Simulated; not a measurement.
# hypothetical MgCo3B: parallel and opposed starts, part 2 of 2

A self-consistent run ends on one state, which hangs on the start. Several orders of hypothetical MgCo3B are therefore started and their energies compared.

Plane-wave spin-polarised DFT; first run at PBE; each input names its own settings.

So far, largest site moment (μB): step 4 (order 1, typed as ferro +++) 0.727; step 5 (start 2: antiferro q=(0,1/2,1/2) +−+−+−) 0.743.

## 6. Start 3: antiferro q=(1/2,1/2,1/2) +−+−+−

Level of this step: PBE; plane-wave spin-polarised DFT, collinear, default PAW files, self-consistent single point.

A self-consistent run from these starting moments shows which magnetic state they lead to.

The cell is doubled to 10 atoms to hold this order.

This run holds the same structure in another cell (a 3.841 → 7.681 Å, b 7.681 → 5.432 Å, α 45.0 → 60.0°, β 90.0 → 45.0°, γ 90.0 → 45.0°).

input.yaml

```yaml
crystal:
  lattice:
    - [7.681355, 0.0, 0.0]
    - [3.8406775, 3.8406775, 0.0]
    - [3.8406775, 0.0, 3.8406775]
  atoms:
    - { symbol: Mg, position: [0.0, 0.0, 0.0] }
    - { symbol: Mg, position: [0.5, 0.0, 0.0] }
    - { symbol: Co, position: [0.5, 0.5, 0.5], spin: 2.0 }
    - { symbol: Co, position: [0.0, 0.5, 0.5], spin: -2.0 }
    - { symbol: Co, position: [0.0, 0.0, 0.5], spin: 2.0 }
    - { symbol: Co, position: [0.5, 0.0, 0.5], spin: -2.0 }
    - { symbol: Co, position: [0.0, 0.5, 0.0], spin: 2.0 }
    - { symbol: Co, position: [0.5, 0.5, 0.0], spin: -2.0 }
    - { symbol: B, position: [0.75, 0.5, 0.5] }
    - { symbol: B, position: [0.25, 0.5, 0.5] }
magnetization:
  spin_polarized: true
kpoints:
  mp_grid: { grid: [5, 10, 10] }
hamiltonian:
  xc: pbe
scf:
  occupations: { method: fermi_dirac, width: 0.1 }
  lower_state_search: "off"
checkpoint:
  write: ground.run
  compress: false
  write_wavefunctions: false
  write_every: 100000
```

Launch:

```
$ dft run input.yaml --threads 2 --pin off --max-ram 5120MiB --backend cpu --events-out ev --progress --plain --runs-dir out
```

Numbers of over 12 decimals in the logs are rounded to 6 here.

The log of the run:

```text
[...]
Crystal: 10 atoms, lattice volume = 113.306 Å³
Basis set: ecut = 420 eV, 2229 PW (Γ)
Bands: 84, of which v1, the nominal top of the filled ones, is band 64 counted from 1 (63 counted from 0)
Symmetry: 12 space group operations
[...]
k-points: 58 of 500
[...]
Starting moments: Σ|m| = 12 μB on 6 of 10 sites
[...]
Free energy (F): -34917.135653 eV
[...]
Internal energy: -34916.677642 eV  (E = F + TS)
E sigma→0 (E₀):  -34916.906648 eV
Entropy (-TS):   -0.458011 eV (-45.801 meV/atom)
Fermi energy:    13.657175 eV
[...]
[key lines of the parts left out:]
SCF converged after 31 iterations
Magnetization: 0.0000 μB (64.0000 up, 64.0000 down)
```

Wall time 40 s (2 threads of Arm Neoverse V2, shared host); peak memory 0.9 GiB.

The site moment vanishes on all atoms.

The run ends non-magnetic by the rule used here (no moment over 0.15 μB; the largest is 0.000), 19.7 meV an atom above the first run in free energy.

## 7. Order 4, typed as antiferro q=(0,0,1/2) +−+−+−

The density is converged from the given moments; the state reached depends on that start.

The cell is doubled to 10 atoms to hold this order.

This run holds the same structure in another cell (a 7.681 → 3.841 Å, b 5.432 → 3.841 Å, c 5.432 → 7.681 Å, α 60.0 → 90.0°, β 45.0 → 90.0°, γ 45.0 → 90.0°).

input.yaml, the sections that differ from step 6:

```yaml
crystal:
  lattice:
    - [3.8406775, 0.0, 0.0]
    - [0.0, 3.8406775, 0.0]
    - [0.0, 0.0, 7.681355]
  atoms:
    - { symbol: Mg, position: [0.0, 0.0, 0.0] }
    - { symbol: Mg, position: [0.0, 0.0, 0.5] }
    - { symbol: Co, position: [0.0, 0.5, 0.25], spin: 2.0 }
    - { symbol: Co, position: [0.0, 0.5, 0.75], spin: -2.0 }
    - { symbol: Co, position: [0.5, 0.0, 0.25], spin: 2.0 }
    - { symbol: Co, position: [0.5, 0.0, 0.75], spin: -2.0 }
    - { symbol: Co, position: [0.5, 0.5, 0.0], spin: 2.0 }
    - { symbol: Co, position: [0.5, 0.5, 0.5], spin: -2.0 }
    - { symbol: B, position: [0.5, 0.5, 0.25] }
    - { symbol: B, position: [0.5, 0.5, 0.75] }
kpoints:
  mp_grid: { grid: [10, 10, 5] }
# magnetization, hamiltonian, scf, checkpoint: as in step 6
```

The log of the run:

```text
[...]
Crystal: 10 atoms, lattice volume = 113.306 Å³
Basis set: ecut = 420 eV, 2249 PW (Γ)
Bands: 84, of which v1, the nominal top of the filled ones, is band 64 counted from 1 (63 counted from 0)
Symmetry: 8 space group operations
[...]
k-points: 63 of 500 (time reversal used)
[...]
Starting moments: Σ|m| = 12 μB on 6 of 10 sites
[...]
Per-site moments (μB) at R_I (Å): [(-0.00579119, 1.120255), (0.00579119, 1.120255), (0.532708, 0.792140), (-0.532708, 0.792140), (0.532708, 0.792140), (-0.532708, 0.792140), (0.501160, 0.792140), (-0.501160, 0.792140), (-0.021549, 0.792140), (0.021549, 0.792140)]
Free energy (F): -34917.166977 eV
[...]
Internal energy: -34916.747062 eV  (E = F + TS)
E sigma→0 (E₀):  -34916.957020 eV
Entropy (-TS):   -0.419915 eV (-41.991 meV/atom)
Fermi energy:    13.711163 eV
[...]
[key lines of the parts left out:]
SCF converged after 27 iterations
Magnetization: 0.0000 μB (64.0000 up, 64.0000 down)
```

Elapsed: 64 s, on 2 threads; peak memory 0.85 GiB.

The run ends antiferromagnetic, with moments up to 0.533 μB, 16.5 meV an atom above the first run in free energy.

## 8. The states side by side

Lowest of the starts tried; no proof of the ground state; «order kept» is no where a typed moment turned over or fell under 0.15 μB. Ranking, by row:

```tsv
typed order	final state	order kept	energy over the lowest (meV an atom)	energy (meV a magnetic atom)	largest moment (μB)	net moment (μB a cell)	atoms
ferro +++	ferromagnetic	yes	0	0	0.727	2.024	5
antiferro q=(0,0,1/2) +-+-+-	antiferromagnetic	yes	16.54	27.56	0.533	0	10
antiferro q=(0,1/2,1/2) +-+-+-	antiferromagnetic	no	16.66	27.76	0.743	0	10
antiferro q=(1/2,1/2,1/2) +-+-+-	non-magnetic	no	19.67	32.78	0	0	10
```

## 9. What came out

| Quantity | Value |
| --- | --- |
| lowest state found | ferromagnetic (typed ferro +++) |
| largest site moment in that state | 0.727 μB |
| net moment a cell in that state | 2.02 μB |
| next state | antiferromagnetic, 27.6 meV a magnetic atom higher |

In words: Of the runs that finished, the ferromagnetic state from the start «ferro +++» lies lowest, with moments up to 0.727 μB, 28 meV a magnetic atom below the next, an antiferromagnetic state. 2 of 4 starts lost or turned typed moments, so their energies belong to the state reached, not the one typed. These are free energies at a smearing of 0.1 eV. Over both relaxations the volume changed by +5.2 %. The shortest Co–Co distance went from 2.67 to 2.72 Å.

Caveats: Only free energies at a smearing of 0.1 eV are compared; with states at the Fermi level the differences shift at zero width. Only the starts of this study were tried; further patterns, canted and longer-period orders are not in the ranking. The program's own search for lower states was off in the run that this rests on. The compound is invented; its stability against other structures was not tested.

[Logs and program files are shortened in this print: banners, set-up blocks, solver, clock and traceback lines can be left out without a mark of their own.]

[Logs are printed without paths, hosts, clocks, repeated set-up lines and the standing remarks that a program may print on its own settings, such as how far it seeks lower states.]

[Hosts, paths, dates, database ids (printed as entryN), source tags and the programs' standing remarks are cut or masked in the printed files.]

[Where a cell is said to come from a database of computed structures, the database is the Materials Project.]
